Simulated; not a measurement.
# B_Ca (+1) in a 54-atom cell of CaO (Fm-3m)

Aim: the structure, spin and electronic states of B_Ca in CaO (Fm-3m) with charge +1. The model is a cell of 54 host atoms with 1 Ca taken out and 1 B put in.

Main program and level: unnamed code; plane-wave PAW DFT, r2SCAN; relaxation and single points of a defect supercell at fixed charge in a uniform background.

### 1. The structure

The cell holds 54 atoms: 26 Ca, 27 O and 1 B. Its edges and angles: a = 10.173 Å, b = 10.173 Å, c = 10.173 Å, α = 60.0°, β = 60.0°, γ = 60.0°. It derives from CaO (space group Fm-3m). Nearest the centre at fractional (0.667, 0.667, 0.333): B51 at 0.00 Å, O28 at 2.40 Å, O44 at 2.40 Å, O32 at 2.40 Å, O34 at 2.40 Å, O46 at 2.40 Å, O50 at 2.40 Å, Ca21 at 3.39 Å. The cell carries charge +1.

Coordinates:

```xyz
54
Lattice="0.0000 7.1931 7.1931 7.1931 0.0000 7.1931 7.1931 7.1931 0.0000" Properties=species:S:1:pos:R:3 pbc="T T T"
Ca    0.0000    0.0000    0.0000
O     2.3977    2.3977    2.3977
Ca    2.3977    2.3977    0.0000
O     4.7954    4.7954    2.3977
Ca    4.7954    4.7954    0.0000
O     7.1931    7.1931    2.3977
Ca    2.3977    0.0000    2.3977
O     4.7954    2.3977    4.7954
Ca    4.7954    2.3977    2.3977
O     7.1931    4.7954    4.7954
Ca    7.1931    4.7954    2.3977
O     9.5908    7.1931    4.7954
Ca    4.7954    0.0000    4.7954
O     7.1931    2.3977    7.1931
Ca    7.1931    2.3977    4.7954
O     9.5908    4.7954    7.1931
Ca    9.5908    4.7954    4.7954
O    11.9885    7.1931    7.1931
Ca    0.0000    2.3977    2.3977
O     2.3977    4.7954    4.7954
Ca    2.3977    4.7954    2.3977
O     4.7954    7.1931    4.7954
Ca    4.7954    7.1931    2.3977
O     7.1931    9.5908    4.7954
Ca    2.3977    2.3977    4.7954
O     4.7954    4.7954    7.1931
Ca    4.7954    4.7954    4.7954
O     7.1931    7.1931    7.1931
Ca    7.1931    7.1931    4.7954
O     9.5908    9.5908    7.1931
Ca    4.7954    2.3977    7.1931
O     7.1931    4.7954    9.5908
Ca    7.1931    4.7954    7.1931
O     9.5908    7.1931    9.5908
Ca    9.5908    7.1931    7.1931
O    11.9885    9.5908    9.5908
Ca    0.0000    4.7954    4.7954
O     2.3977    7.1931    7.1931
Ca    2.3977    7.1931    4.7954
O     4.7954    9.5908    7.1931
Ca    4.7954    9.5908    4.7954
O     7.1931   11.9885    7.1931
Ca    2.3977    4.7954    7.1931
O     4.7954    7.1931    9.5908
Ca    4.7954    7.1931    7.1931
O     7.1931    9.5908    9.5908
Ca    7.1931    9.5908    7.1931
O     9.5908   11.9885    9.5908
Ca    4.7954    4.7954    9.5908
O     7.1931    7.1931   11.9885
B     7.1931    7.1931    9.5908
O     9.5908    9.5908   11.9885
Ca    9.5908    9.5908    9.5908
O    11.9885   11.9885   11.9885
```

The host's dielectric constants go in as inputs: 3.85 for the electrons alone, 16.67 with the ions, computed on the host (DFPT, PBEsol, on the r2SCAN cell), and a cell off the functional's own equilibrium shifts the ionic part.

The cell's shortest repeat is 10.2 Å.

### 2. Relaxing the atoms, r2SCAN

Each atom starts 0.05 Å or so off its site in a random direction: a symmetric start keeps its symmetry, and would miss off-centre moves and Jahn–Teller distortions. Forces are taken at one point at (¼, ¼, ¼). The cell holds 1 electron fewer than the neutral one, with a uniform background that keeps it neutral on the whole.

qp1.relax/input.yaml

```yaml
crystal:
  lattice:
    - [0.0, 2.39769239, 2.39769239]
    - [2.39769239, 0.0, 2.39769239]
    - [2.39769239, 2.39769239, 0.0]
  atoms:
    - { symbol: Ca, position: [0.0, 0.0, 0.0] }
    - { symbol: O, position: [0.5, 0.5, 0.5] }
  supercell: [3, 3, 3]
  defects: [{ substitution: { at: 50, symbol: B } }]
total_charge: 1
basis:
  ecutwfc: 500
  xc_grid: 2
hamiltonian:
  xc: r2scan
  pseudopotentials: { kind: paw, paw: { folder: soft_1 } }
kpoints:
  mp_grid: { grid: [1, 1, 1], shift: [0.25, 0.25, 0.25] }
scf:
  occupations: { method: fixed }
  max_iter: 80
output:
  forces: true
  charged_corrections: { epsilon: 3.85, static_epsilon: 16.67 }
relax:
  f_tol: 0.02
  max_steps: 80
  random_displacement: { amplitude: 0.05, seed: 6536 }
checkpoint:
  write: "../qp1.relax.run"
  compress: false
  write_wavefunctions: true
  write_every: 100000
```

Command:

```sh
> dft run input.yaml --threads 4 --pin off --max-ram 7536MiB --backend cpu --events-out ev --progress --plain --runs-dir out
```

Numbers of over 12 decimals in the logs are rounded to 6 here.

What it wrote:

```text
[... repeated set-up lines and file paths are left out, and long positions are rounded to six places ...]
Engine: dft, aarch64-unknown-linux-gnu
Pseudopotentials: kind: paw
Pseudopotential: Ca, paw, valence charge 10, recommended cutoff 500 eV (meta_gga), soft_1/Ca.paw
Pseudopotential: O, paw, valence charge 6, recommended cutoff 500 eV (meta_gga), soft_1/O.paw
Pseudopotential: B, paw, valence charge 3, recommended cutoff 500 eV (meta_gga), soft_1/B.paw
Functional definition: r2SCAN
  parameter k0 = 0.174
  parameter k1 = 0.065
  parameter a1 = 4.9479
  exchange = r2scan_x(k0 = k0, k1 = k1, a1 = a1)
  correlation = r2scan_c
Crystal: 54 atoms, lattice volume = 744.345 Å³
Basis set: ecut = 500 eV, 18883 PW (Γ), exchange–correlation on 150×150×150 points (8 copies of the dense FFT grid, shifted against one another)
Bands: 266, of which v1, the nominal top of the filled ones, is band 212 counted from 1 (211 counted from 0)
Symmetry: 1 space group operations
k-points: 1
Non-local potential: Ca, projectors of the file, l = 0: 3, l = 1: 2, l = 2: 2
Non-local potential: O, projectors of the file, l = 0: 2, l = 1: 2, l = 2: 1
Non-local potential: B, projectors of the file, l = 0: 2, l = 1: 2, l = 2: 1
PAW form: soft (Blöchl's): semilocal exchange-correlation on the pseudo side does not see the compensation charge
PAW frozen core: Ca, regenerated for the run's functional (the file was generated under x = pbe(κ = 0.804, μ = 0.219515), c = pbe(β = 0.066725))
PAW frozen core: O, regenerated for the run's functional (the file was generated under x = pbe(κ = 0.804, μ = 0.219515), c = pbe(β = 0.066725))
PAW frozen core: B, regenerated for the run's functional (the file was generated under x = pbe(κ = 0.804, μ = 0.219515), c = pbe(β = 0.066725))
PAW one-centre angular grid: Ca, 302 points (default); XC on 160 Gauss nodes
PAW one-centre angular grid: O, 302 points (default); XC on 160 Gauss nodes
PAW one-centre angular grid: B, 302 points (default); XC on 223 of its mesh's 2233 points in the sphere
Initial density: superposition of atomic densities (chi_scale 0.1, normalization cell, long waves kept (reshape's long-wave potential 0.26 eV rms))
Initial wavefunctions: pseudopotential atomic-orbital guess
Functional: x = r2scan, c = r2scan; τ floored in thin density (d = 2e-4 eV/Å³)
SCF iter   1: F=—  HF=-62985.990946 eV  |F-HF|=—  |Δ(HF+E_count)|=         —  Δρ=8.95e-2  dr2=8.12e1  dr2_τ=1.43e0  ethr=3.10e-3  ⟨swp⟩=15.0  Hψ=1413  notcnv=0  defer=51
preconditioner: auto → Resta (q_TF=auto, 2.484 Å⁻¹)  ε∞=3.1  [insulator: Δε(μ)=2.298 eV  Ē_g=18.278 eV  n_scr=180 (ndim 8)  ℏωp=26.3 eV  f_vac=0.000  ε∞_Penn≈3.1]
SCF iter   2: F=—  HF=-62972.585232 eV  |F-HF|=—  |Δ(HF+E_count)|=    1.34e1  Δρ=3.76e-2  dr2=1.34e1  dr2_τ=1.53e0  ethr=3.10e-3  ⟨swp⟩=4.0  Hψ=521  notcnv=0  defer=50
SCF iter   3: F=—  HF=-62971.792973 eV  |F-HF|=—  |Δ(HF+E_count)|=   7.92e-1  Δρ=1.97e-2  dr2=2.44e0  dr2_τ=2.96e-1  ethr=3.10e-3  ⟨swp⟩=5.0  Hψ=407  notcnv=0  defer=49
SCF iter   4: F=—  HF=-62972.322898 eV  |F-HF|=—  |Δ(HF+E_count)|=   5.30e-1  Δρ=8.42e-3  dr2=4.79e-1  dr2_τ=4.06e-2  ethr=5.75e-4  ⟨swp⟩=2.0  Hψ=368  notcnv=0  defer=50
SCF iter   5: F=—  HF=-62972.438167 eV  |F-HF|=—  |Δ(HF+E_count)|=   1.15e-1  Δρ=4.41e-3  dr2=1.38e-1  dr2_τ=1.59e-2  ethr=1.13e-4  ⟨swp⟩=3.0  Hψ=333  notcnv=0  defer=52
SCF iter   6: F=—  HF=-62972.421703 eV  |F-HF|=—  |Δ(HF+E_count)|=   1.65e-2  Δρ=1.59e-3  dr2=1.65e-2  dr2_τ=1.79e-3  ethr=3.26e-5  ⟨swp⟩=3.0  Hψ=333  notcnv=0  defer=52
SCF iter   7: F=—  HF=-62972.422728 eV  |F-HF|=—  |Δ(HF+E_count)|=   1.03e-3  Δρ=8.28e-4  dr2=4.55e-3  dr2_τ=5.27e-4  ethr=3.90e-6  ⟨swp⟩=2.0  Hψ=393  notcnv=0  defer=52
SCF iter   8: F=—  HF=-62972.424202 eV  |F-HF|=—  |Δ(HF+E_count)|=   1.47e-3  Δρ=2.42e-4  dr2=2.88e-4  dr2_τ=4.32e-5  ethr=1.07e-6  ⟨swp⟩=2.0  Hψ=329  notcnv=0  defer=52
SCF iter   9: F=—  HF=-62972.424360 eV  |F-HF|=—  |Δ(HF+E_count)|=   1.58e-4  Δρ=1.51e-4  dr2=1.39e-4  dr2_τ=1.85e-5  ethr=6.80e-8  ⟨swp⟩=2.0  Hψ=327  notcnv=0  defer=52
SCF iter  10: F=-62972.424366 eV  HF=-62972.424364 eV  |F-HF|=1.84e-6  |Δ(HF+E_count)|=   4.40e-6  Δρ=3.09e-5  dr2=3.46e-6  dr2_τ=5.16e-7  ethr=2.36e-9  ⟨swp⟩=3.0  Hψ=809  notcnv=0
SCF 1 converged in 10 iterations: F = -62972.424366 eV  dr2 = 3.46e-6
  greatest PAW one-centre occupation: 0.995 electrons in one spin orbital (limit 2), on the Ca atom at site 48 (counted from 0), in its partial waves of l = 0
relax step   1: F+E_penalty+E_count = -62972.42436606 eV  Δ(F+E_penalty+E_count) = +0.000e0 eV  max|allowed force component| = 1.369e0 eV/Å  Δτ_max = 0.0000 Å  (10 SCF iters, dr2 threshold 1.00e-5 eV, accepted)
[... the SCF cycles and remarks between the steps are left out from here to the last step ...]
relax step   2: F+E_penalty+E_count = -62973.77511619 eV  Δ(F+E_penalty+E_count) = -1.351e0 eV  max|allowed force component| = 1.171e0 eV/Å  Δτ_max = 0.1988 Å  (7 SCF iters, dr2 threshold 1.00e-4 eV, accepted)
relax step   3: F+E_penalty+E_count = -62974.82029142 eV  Δ(F+E_penalty+E_count) = -1.045e0 eV  max|allowed force component| = 1.248e0 eV/Å  Δτ_max = 0.1926 Å  (7 SCF iters, dr2 threshold 8.57e-5 eV, accepted)
relax step   4: F+E_penalty+E_count = -62976.08114830 eV  Δ(F+E_penalty+E_count) = -1.261e0 eV  max|allowed force component| = 2.123e0 eV/Å  Δτ_max = 0.1951 Å  (7 SCF iters, dr2 threshold 1.00e-4 eV, accepted)
relax step   5: F+E_penalty+E_count = -62977.44258714 eV  Δ(F+E_penalty+E_count) = -1.361e0 eV  max|allowed force component| = 2.394e0 eV/Å  Δτ_max = 0.1995 Å  (6 SCF iters, dr2 threshold 1.00e-4 eV, accepted)
relax step   6: F+E_penalty+E_count = -62978.97308397 eV  Δ(F+E_penalty+E_count) = -1.530e0 eV  max|allowed force component| = 2.901e0 eV/Å  Δτ_max = 0.1983 Å  (6 SCF iters, dr2 threshold 1.00e-4 eV, accepted)
relax step   7: F+E_penalty+E_count = -62980.37002839 eV  Δ(F+E_penalty+E_count) = -1.397e0 eV  max|allowed force component| = 2.036e0 eV/Å  Δτ_max = 0.1954 Å  (6 SCF iters, dr2 threshold 1.00e-4 eV, accepted)
relax step   8: F+E_penalty+E_count = -62981.06051102 eV  Δ(F+E_penalty+E_count) = -6.905e-1 eV  max|allowed force component| = 1.077e0 eV/Å  Δτ_max = 0.2000 Å  (6 SCF iters, dr2 threshold 1.00e-4 eV, accepted)
relax step   9: F+E_penalty+E_count = -62981.25385188 eV  Δ(F+E_penalty+E_count) = -1.933e-1 eV  max|allowed force component| = 1.864e-1 eV/Å  Δτ_max = 0.1668 Å  (6 SCF iters, dr2 threshold 1.00e-4 eV, accepted)
relax step  10: F+E_penalty+E_count = -62981.26393920 eV  Δ(F+E_penalty+E_count) = -1.009e-2 eV  max|allowed force component| = 7.102e-3 eV/Å  Δτ_max = 0.0247 Å  (6 SCF iters, dr2 threshold 2.17e-6 eV, accepted)
iter 1 solved again at ethr=1.11e-10 eV; its pass at ethr=3.10e-3 eV (dr2=4.70e-7 eV) is discarded
SCF iter   1: F=—  HF=-62981.263939 eV  |F-HF|=—  |Δ(HF+E_count)|=         —  Δρ=8.97e-6  dr2=4.71e-7  dr2_τ=5.50e-8  ethr=1.11e-10  ⟨swp⟩=1.0  Hψ=643  notcnv=0  defer=51
SCF iter   2: F=—  HF=-62981.263939 eV  |F-HF|=—  |Δ(HF+E_count)|=   6.40e-8  Δρ=4.18e-6  dr2=1.35e-7  dr2_τ=1.01e-8  ethr=1.11e-10  ⟨swp⟩=2.0  Hψ=405  notcnv=0  defer=51
SCF iter   3: F=-62981.263939 eV  HF=-62981.263939 eV  |F-HF|=3.00e-9  |Δ(HF+E_count)|=   3.88e-8  Δρ=2.14e-6  dr2=4.16e-8  dr2_τ=2.94e-9  ethr=2.36e-11  ⟨swp⟩=4.0  Hψ=673  notcnv=0
SCF 11 converged in 3 iterations: F = -62981.263939 eV  dr2 = 4.16e-8
relax step  11: F+E_penalty+E_count = -62981.26393932 eV  Δ(F+E_penalty+E_count) = -1.238e-7 eV  max|allowed force component| = 7.119e-3 eV/Å  Δτ_max = 0.0000 Å  (3 SCF iters, accepted)
NSCF: frozen V_eff on 1 k-points
the band table was solved once a step of the walk had ended and its energy, with any forces and stress, was formed, with the checks that follow a solve (1227 applications of the Hamiltonian). They found nothing against the state; [...]
iter 1 solved again at ethr=9.78e-12 eV; its pass at ethr=3.10e-3 eV (dr2=4.15e-8 eV) is discarded
SCF iter   1: F=—  HF=-62981.263939 eV  |F-HF|=—  |Δ(HF+E_count)|=         —  Δρ=2.14e-6  dr2=4.16e-8  dr2_τ=2.94e-9  ethr=9.78e-12  ⟨swp⟩=1.0  Hψ=738  notcnv=0
SCF iter   2: F=-62981.263939 eV  HF=-62981.263939 eV  |F-HF|=4.10e-9  |Δ(HF+E_count)|=   5.53e-9  Δρ=1.18e-6  dr2=1.60e-8  dr2_τ=6.33e-10  ethr=9.78e-12  ⟨swp⟩=3.0  Hψ=668  notcnv=0
SCF 12 converged in 2 iterations: F = -62981.263939 eV  dr2 = 1.60e-8
NSCF: frozen V_eff on 1 k-points
the band table was solved once a step of the walk had ended and its energy, with any forces and stress, was formed, with the checks that follow a solve (882 applications of the Hamiltonian). They found nothing against the state; [...]
SCF converged after 2 iterations
Free energy (F): -62981.263939 eV
Harris-Foulkes:  -62981.263939 eV  (|F-HF|=4.10e-9)
Internal energy: -62981.263939 eV  (E = F + TS)
E sigma→0 (E₀):  -62981.263939 eV
Fermi energy:    7.184548 eV
--- Per-component energies (eV) ---
  E_band       = -3049.980227
  E_kinetic    = 11303.615375
  E_local      = -24179.873208  (includes V_loc(G=0)·N_el)
  E_nonlocal   = 3732.086847
  E_hartree    = 8099.072895
  E_xc         = -5297.870446
  E_vxc        = -7542.775047  (∫ρ·V_xc dr)
  E_paw        = -27175.203221  (= ΣΔE_a)
  E_vpaw       = -3025.589140  (= ΣTr[D̂ρ^β])
  E_aug_tail   = 0.007269  (compensation charges beyond the density's cutoff)
  E_vtau       = 464.403631  (kinetic-family band-sum trace: ∫τ·v_τ [+ j·A + Jᵃ·Aᵃ] dr)
  E_ewald      = -29456.481293
  E_core_change = -6.618157  (= ΣΔE_core)
  E_smearing   = -0.000000  (= −TS)
  E_closure    = 0.000000  (closes the sum)
  E_deformation_potential = 18.918874  (in the stress; not in F)
  Σ components = -62981.263939   (vs F -62981.263939, Δ=0.00e0)
--- Forces (eV/Å), atoms counted from 1 ---
  atom   1  Ca     0.00040144    -0.00073164     0.00143471
  atom   2  O     -0.00139575    -0.00174114     0.00138000
  [... 25 atoms left out ...]
  atom  28  O     -0.00341798    -0.00328459    -0.00040296
  [... 3 atoms left out ...]
  atom  32  O     -0.00102937    -0.00208929    -0.00359549
  atom  33  Ca     0.00013179     0.00497358     0.00645544
  atom  34  O     -0.00013885    -0.00048691    -0.00160812
  atom  35  Ca    -0.00219496    -0.00690191     0.00191544
  [... 8 atoms left out ...]
  atom  44  O     -0.00078766    -0.00083227    -0.00448149
  atom  45  Ca     0.00509364     0.00115072     0.00643883
  atom  46  O     -0.00081637    -0.00050448    -0.00074658
  [... 3 atoms left out ...]
  atom  50  O     -0.00218126    -0.00159782     0.00180240
  atom  51  B      0.00067324     0.00254607    -0.00176223
  [... 3 atoms left out ...]
  max |Σ_I F_I| component: 6.29e-3 eV/Å
--- Charged-cell corrections in eV (Makov–Payne, q = +1.000 e, ε = 16.670) ---
  F (periodic)     = -62981.263939  (uncorrected; the corrections below are reported, never added to it)
  E_corr1          = +0.137647  (monopole, q²α_M/2εL)
  F Makov-Payne    = -62981.126292  (F + E_corr1; no measured alignment; for a localised charge, not one spread in a band: unchecked)
  no potential alignment in this run, which stands beside a crystal: run the host's input off dft write-host-input, and read the two finished runs by dft place-levels (neither reads a slab, a wire or a sheet, whose cell leaves a vacuum)
--- Band table (eV) ---
  k-point 0: bands = ["-32.1058", "-32.0697", "-32.0688", "-31.8905", [... 258 left out ...] "15.4836", "15.5725", "15.5725", "15.6109"]
--- Relaxed structure (11 steps of the walk, 11 accepted, 0 SCFs on fresh bases) ---
  F+E_penalty+E_count = -62981.26393932 eV   max|allowed force component| = 7.119e-3 eV/Å
  atoms:
    - { symbol: Ca, position: [0.002244, 0.002515, -0.001064] }
    - { symbol: O, position: [0.166669, 0.166962, 0.166950] }
    [... 25 atoms left out ...]
    - { symbol: O, position: [0.537209, 0.537541, 0.442860] }
    [... 3 atoms left out ...]
    - { symbol: O, position: [0.537173, 0.776506, 0.203846] }
    - { symbol: Ca, position: [0.319288, 0.666362, 0.332915] }
    - { symbol: O, position: [0.486476, 0.848154, 0.514610] }
    - { symbol: Ca, position: [0.336777, 0.675924, 0.661249] }
    [... 8 atoms left out ...]
    - { symbol: O, position: [0.776166, 0.537532, 0.203835] }
    - { symbol: Ca, position: [0.666048, 0.319625, 0.332890] }
    - { symbol: O, position: [0.847846, 0.486767, 0.514635] }
    [... 3 atoms left out ...]
    - { symbol: O, position: [0.847781, 0.848108, 0.153351] }
    - { symbol: B, position: [0.622089, 0.622437, 0.288752] }
    [... 3 atoms left out ...]
```

Run time: 2.8 min. Hardware: 4 threads of Arm Neoverse V1, shared host; peak memory 1.9 GiB; 11 min of CPU time.

The steps of the relaxation:

| step | energy less that of the first step (eV) | largest force component (eV/Å) |
| --- | --- | --- |
| 1 | 0.0000 | 1.3695 |
| 2 | -1.3507 | 1.1708 |
| 3 | -2.3959 | 1.2480 |
| 4 | -3.6568 | 2.1226 |
| 5 | -5.0182 | 2.3936 |
| 6 | -6.5487 | 2.9008 |
| 7 | -7.9457 | 2.0363 |
| 8 | -8.6361 | 1.0768 |
| 9 | -8.8295 | 0.1864 |
| 10 | -8.8396 | 0.0071 |
| 11 | -8.8396 | 0.0071 |

The atoms that moved most (Å, from the sites as typed, ahead of the random displacement, the mean shift of all atoms taken out):

| atom | dx | dy | dz | length |
| --- | --- | --- | --- | --- |
| B51 | -0.636 | -0.636 | -0.635 | 1.101 |
| O28 | -0.138 | -0.138 | 0.542 | 0.576 |
| O44 | 0.540 | -0.139 | -0.137 | 0.574 |
| O32 | -0.139 | 0.540 | -0.138 | 0.574 |
| O46 | 0.013 | 0.215 | 0.013 | 0.215 |
| O34 | 0.215 | 0.013 | 0.013 | 0.215 |
| O50 | 0.013 | 0.013 | 0.214 | 0.215 |
| Ca49 | -0.100 | -0.100 | -0.003 | 0.141 |

The largest force component ends at 0.0071 eV/Å, within the tolerance of 0.02 eV/Å. The energy fell by 8.84 eV, counted from the randomly displaced start.

Neighbours of B51 at the end:

| atom | distance (Å) |
| --- | --- |
| O32 | 1.410 |
| O28 | 1.410 |
| O44 | 1.410 |
| Ca49 | 2.707 |
| Ca33 | 2.707 |
| Ca45 | 2.707 |
| O26 | 3.078 |
| O50 | 3.374 |
| O34 | 3.375 |
| O46 | 3.376 |

Among the atoms that came to bonding distance: O28–B51 1.41 Å (from 2.40); O32–B51 1.41 Å (from 2.40); O44–B51 1.41 Å (from 2.40).

[end of part 1 of 2]

[Logs are printed without paths, hosts, clocks, repeated set-up lines and the standing remarks that a program may print on its own settings, such as how far it seeks lower states.]

[Hosts, paths, dates, database ids (printed as entryN), source tags and the programs' standing remarks are cut or masked in the printed files.]

[A defect's name tells the site on which it was built; relaxed atoms can leave that site.]

[For some hosts the program warned that the k-mesh of the response run may be too coarse for force constants and the static dielectric constant; such warnings are not shown here.]
